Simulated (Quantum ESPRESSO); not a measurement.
**Magnetic state of PrZn from several starts**

Does PrZn prefer parallel or opposed moments, or none?

Calculated with Quantum ESPRESSO 7.5; PBE with U = 7.5 eV on Pr f (atomic projectors); plane waves with SSSP 1.3 efficiency PBE potentials, no spin-orbit coupling.

### Step 1. The structure

The structure is cubic, space group Pm-3m (No. 221). The conventional cell has a = 3.692 Å, b = 3.692 Å, c = 3.692 Å, α = 90.00°, β = 90.00°, γ = 90.00°. Nearest to Pr lie 8 Zn at 3.20 Å. Zn has 8 Pr at 3.20 Å nearest. Farther neighbours are not listed.

The cell comes from the Crystallography Open Database.

### Step 2. Start 1: ferro +

The signs are those of the starting moments on the seeded atoms, the atoms that are given a moment.

The input, pw.in:

```
&CONTROL
  calculation = 'scf'
  prefix = 'pwscf'
  outdir = './tmp'
  pseudo_dir = './pseudo'
  disk_io = 'nowf'
/
&SYSTEM
  ibrav = 0
  celldm(1) = 8
  nat = 2
  ntyp = 2
  ecutwfc = 50
  ecutrho = 400
  nbnd = 25
  occupations = 'smearing'
  smearing = 'fd'
  degauss = 0.00367493
  nspin = 2
  starting_magnetization(1) = 0.1538
  starting_magnetization(2) = 0
/
&ELECTRONS
  conv_thr = 4d-09
  electron_maxstep = 150
  mixing_beta = 0.3
/
ATOMIC_SPECIES
Pr    140.9077 Pr.paw.z_13.atompaw.wentzcovitch.v1.2.upf
Zn     65.3800 Zn_pbe_v1.uspp.F.UPF
CELL_PARAMETERS alat
   0.8721086065148    0.0000000000000    0.0000000000000
   0.0000000000000    0.8721086065148    0.0000000000000
   0.0000000000000    0.0000000000000    0.8721086065148
ATOMIC_POSITIONS crystal
Pr      0.0000000000    0.0000000000    0.0000000000
Zn      0.5000000000    0.5000000000    0.5000000000
K_POINTS automatic
8 8 8 0 0 0
HUBBARD {atomic}
U Pr-4f 7.5000
```

Launch:

```console
$ OMP_NUM_THREADS=1 mpirun -n 2 pw.x -nk 2 -in pw.in > pw.out
```

Output:

```text
Program PWSCF v.7.5 starts

     file Pr.paw.z_13.atompaw.wentzcovitch.v1.2.upf: wavefunction(s)  6S 0P 5D 0D 0F renormalized
     Message from routine setup:
     using ibrav=0 with symmetry is DISCOURAGED, use correct ibrav instead

     K-points division:     npool     =       2
     Subspace diagonalization in iterative solution of the eigenvalue problem:

     G-vector sticks info
     --------------------
     sticks:   dense  smooth     PW     G-vecs:    dense   smooth      PW
     Sum        1565     777    241                45961    16279    2777

     Using Slab Decomposition

     bravais-lattice index     =            0
     lattice parameter (alat)  =       8.0000  a.u.
     unit-cell volume          =     339.6109 (a.u.)^3
     number of atoms/cell      =            2
     number of atomic types    =            2
     number of electrons       =        33.00
     number of Kohn-Sham states=           25
     kinetic-energy cutoff     =      50.0000  Ry
     charge density cutoff     =     400.0000  Ry
     scf convergence threshold =      4.0E-09
     mixing beta               =       0.3000
     number of iterations used =            8  plain     mixing
     Exchange-correlation= SLA  PW   PBE  PBE
                           (   1   4   3   4   0   0   0)
     Hubbard projectors: atomic
     Hubbard parameters of DFT+U (Dudarev formulation) in eV:
     U(Pr-4f) =  7.5000

     Internal variables: lda_plus_u =T, lda_plus_u_kind = 0

     Internal variables: orbital_resolved =F, hub_pot_fix =F, apply_U = F

     celldm(1)=   8.000000  celldm(2)=   0.000000  celldm(3)=   0.000000
     celldm(4)=   0.000000  celldm(5)=   0.000000  celldm(6)=   0.000000

     crystal axes: (cart. coord. in units of alat)
               a(1) = (   0.872109   0.000000   0.000000 )
               a(2) = (   0.000000   0.872109   0.000000 )
               a(3) = (   0.000000   0.000000   0.872109 )

     reciprocal axes: (cart. coord. in units 2 pi/alat)
               b(1) = (  1.146646  0.000000  0.000000 )
               b(2) = (  0.000000  1.146646  0.000000 )
               b(3) = (  0.000000  0.000000  1.146646 )

     PseudoPot. # 1 for Pr read from file:
     Pr.paw.z_13.atompaw.wentzcovitch.v1.2.upf
     Pseudo is Projector augmented-wave + core cor, Zval = 13.0
     Generated using ATOMPAW code
     Shape of augmentation charge: BESSEL
     Using radial grid of 1103 points,  8 beta functions with:
                l(1) =   0
                l(2) =   0
                l(3) =   1
                l(4) =   1
                l(5) =   2
                l(6) =   2
                l(7) =   3
                l(8) =   3
     Q(r) pseudized with 0 coefficients

     PseudoPot. # 2 for Zn read from file:
     Zn_pbe_v1.uspp.F.UPF
     Pseudo is Ultrasoft, Zval = 20.0
     Generated by new atomic code, or converted to UPF format
     Using radial grid of  943 points,  6 beta functions with:
                l(1) =   0
                l(2) =   0
                l(3) =   1
                l(4) =   1
                l(5) =   2
                l(6) =   2
     Q(r) pseudized with  8 coefficients,  rinner =    1.100   1.100   1.100
                                                       1.100   1.100

     atomic species   valence    mass     pseudopotential
     Pr               13.00   140.90770     Pr( 1.00)
     Zn               20.00    65.38000     Zn( 1.00)

     Starting magnetic structure
     atomic species   magnetization
     Pr              0.154
     Zn              0.000

     48 Sym. Ops., with inversion, found

   Cartesian axes

     site n.     atom                  positions (alat units)
         1        Pr     tau(   1) = (   0.0000000   0.0000000   0.0000000  )
         2        Zn     tau(   2) = (   0.4360543   0.4360543   0.4360543  )

     number of k points=    35  Fermi-Dirac smearing, width (Ry)=  0.0037
                       cart. coord. in units 2pi/alat
        k(    1) = (   0.0000000   0.0000000   0.0000000), wk =   0.0019531
        k(    2) = (   0.0000000   0.0000000   0.1433308), wk =   0.0117188
        k(    3) = (   0.0000000   0.0000000   0.2866615), wk =   0.0117188
        k(    4) = (   0.0000000   0.0000000   0.4299923), wk =   0.0117188
        k(    5) = (   0.0000000   0.0000000  -0.5733231), wk =   0.0058594
        [... 30 further k-points ...]

     Dense  grid:    45961 G-vectors     FFT dimensions: (  45,  45,  45)

     Smooth grid:    16279 G-vectors     FFT dimensions: (  32,  32,  32)

     Generating pointlists ...
     new r_m :   0.3115 (alat units)  2.4924 (a.u.) for type    1
     new r_m :   0.3115 (alat units)  2.4924 (a.u.) for type    2

     Initial potential from superposition of free atoms

     starting charge      32.9924, renormalised to      33.0000

     STARTING HUBBARD OCCUPATIONS:

     =================== HUBBARD OCCUPATIONS ===================
     ------------------------ ATOM    1 ------------------------
     Tr[ns(  1)] (up, down, total) =   2.00000  0.00000  2.00000
     Atomic magnetic moment for atom   1 =   2.00000
     [... lines left out ...]
     Number of occupied Hubbard levels =    2.0000

     Atomic wfc used for Hubbard projectors are NOT orthogonalized

     Starting wfcs are   45 randomized atomic wfcs
     Checking if some PAW data can be deallocated...

     Self-consistent Calculation

     iteration #  1     ecut=    50.00 Ry     beta= 0.30
     Davidson diagonalization with overlap
     ethr =  1.00E-02,  avg # of iterations =  1.8

     =================== HUBBARD OCCUPATIONS ===================
     ------------------------ ATOM    1 ------------------------
     Tr[ns(  1)] (up, down, total) =   0.77187  0.02696  0.79883
     Atomic magnetic moment for atom   1 =   0.74491
     [... lines left out ...]
     Number of occupied Hubbard levels =    0.7988

     total energy              =    -969.20466032 Ry
     estimated scf accuracy    <       0.69151174 Ry

     total magnetization       =     1.20 Bohr mag/cell
     absolute magnetization    =     1.21 Bohr mag/cell

     iteration #  2     ecut=    50.00 Ry     beta= 0.30
     Davidson diagonalization with overlap
     ethr =  2.10E-03,  avg # of iterations =  3.2

     total energy              =    -969.16459136 Ry
     estimated scf accuracy    <       6.50296706 Ry

     total magnetization       =     4.94 Bohr mag/cell
     absolute magnetization    =     4.97 Bohr mag/cell

     iteration #  3     ecut=    50.00 Ry     beta= 0.30
     Davidson diagonalization with overlap
     ethr =  2.10E-03,  avg # of iterations =  1.5

     total energy              =    -969.51333780 Ry
     estimated scf accuracy    <       0.08424356 Ry

     total magnetization       =     2.24 Bohr mag/cell
     absolute magnetization    =     2.24 Bohr mag/cell

     [... further iterations left out ...]

     iteration # 20     ecut=    50.00 Ry     beta= 0.30
     Davidson diagonalization with overlap
     ethr =  4.22E-10,  avg # of iterations =  4.5

     total energy              =    -969.64014595 Ry
     estimated scf accuracy    <       0.00000014 Ry

     total magnetization       =     2.88 Bohr mag/cell
     absolute magnetization    =     2.88 Bohr mag/cell

     iteration # 21     ecut=    50.00 Ry     beta= 0.30
     Davidson diagonalization with overlap
     ethr =  4.14E-10,  avg # of iterations =  2.5

     total energy              =    -969.64014604 Ry
     estimated scf accuracy    <       0.00000004 Ry

     total magnetization       =     2.88 Bohr mag/cell
     absolute magnetization    =     2.88 Bohr mag/cell

     iteration # 22     ecut=    50.00 Ry     beta= 0.30
     Davidson diagonalization with overlap
     ethr =  1.29E-10,  avg # of iterations =  3.9

     total energy              =    -969.64014609 Ry
     estimated scf accuracy    <          7.3E-09 Ry

     total magnetization       =     2.88 Bohr mag/cell
     absolute magnetization    =     2.88 Bohr mag/cell

     iteration # 23     ecut=    50.00 Ry     beta= 0.30
     Davidson diagonalization with overlap
     ethr =  2.20E-11,  avg # of iterations =  4.1

     Magnetic moment per site  (integrated on atomic sphere of radius R)
     atom   1 (R=0.312)  charge= 10.7237  magn=  2.5140
     atom   2 (R=0.312)  charge= 19.5458  magn=  0.0623

     End of self-consistent calculation

     =================== HUBBARD OCCUPATIONS ===================
     ------------------------ ATOM    1 ------------------------
     Tr[ns(  1)] (up, down, total) =   2.45142  0.01559  2.46700
     Atomic magnetic moment for atom   1 =   2.43583
     [... lines left out ...]
     Number of occupied Hubbard levels =    2.4670

     [... lines left out ...]
     the Fermi energy is    11.9519 ev

!    total energy              =    -969.64014610 Ry
     estimated scf accuracy    <          4.8E-10 Ry
     smearing contrib. (-TS)   =      -0.00715067 Ry
     internal energy E=F+TS    =    -969.63299543 Ry

     The total energy is F=E-TS. E is the sum of the following terms:
     one-electron contribution =    -442.98687633 Ry
     hartree contribution      =     238.16300303 Ry
     xc contribution           =     -54.37650787 Ry
     ewald contribution        =    -291.16628294 Ry
     Hubbard energy            =       0.26910005 Ry
     one-center paw contrib.   =    -419.53543137 Ry

     total magnetization       =     2.88 Bohr mag/cell
     absolute magnetization    =     2.88 Bohr mag/cell

     convergence has been achieved in  23 iterations

=------------------------------------------------------------------------------=
   JOB DONE.
=------------------------------------------------------------------------------=
```

Elapsed: 79 s, on 2 MPI ranks of Arm Neoverse V2, shared host; peak memory 0.63 GiB.

Spin moment in the atom's sphere by atom:

| atom | spin moment in the atom's sphere (μB) |
| --- | --- |
| Pr1 | 2.51 |
| Zn2 | 0.06 |

Read from the output:

- smearing term TS: 0.09729 eV
- magnetization: 2.878 μB
- absolute magnetization: 2.879 μB
- final state: ferromagnetic

[end of part 1 of 2]

[Logs and program files are shortened in this print: banners, set-up blocks, solver, clock and traceback lines can be left out without a mark of their own.]

[Logs are printed without paths, hosts, clocks, repeated set-up lines and the standing remarks that a program may print on its own settings, such as how far it seeks lower states.]

[Hosts, paths, dates, database ids (printed as entryN), source tags and the programs' standing remarks are cut or masked in the printed files.]

[Where a cell is said to come from a database of computed structures, the database is the Materials Project.]
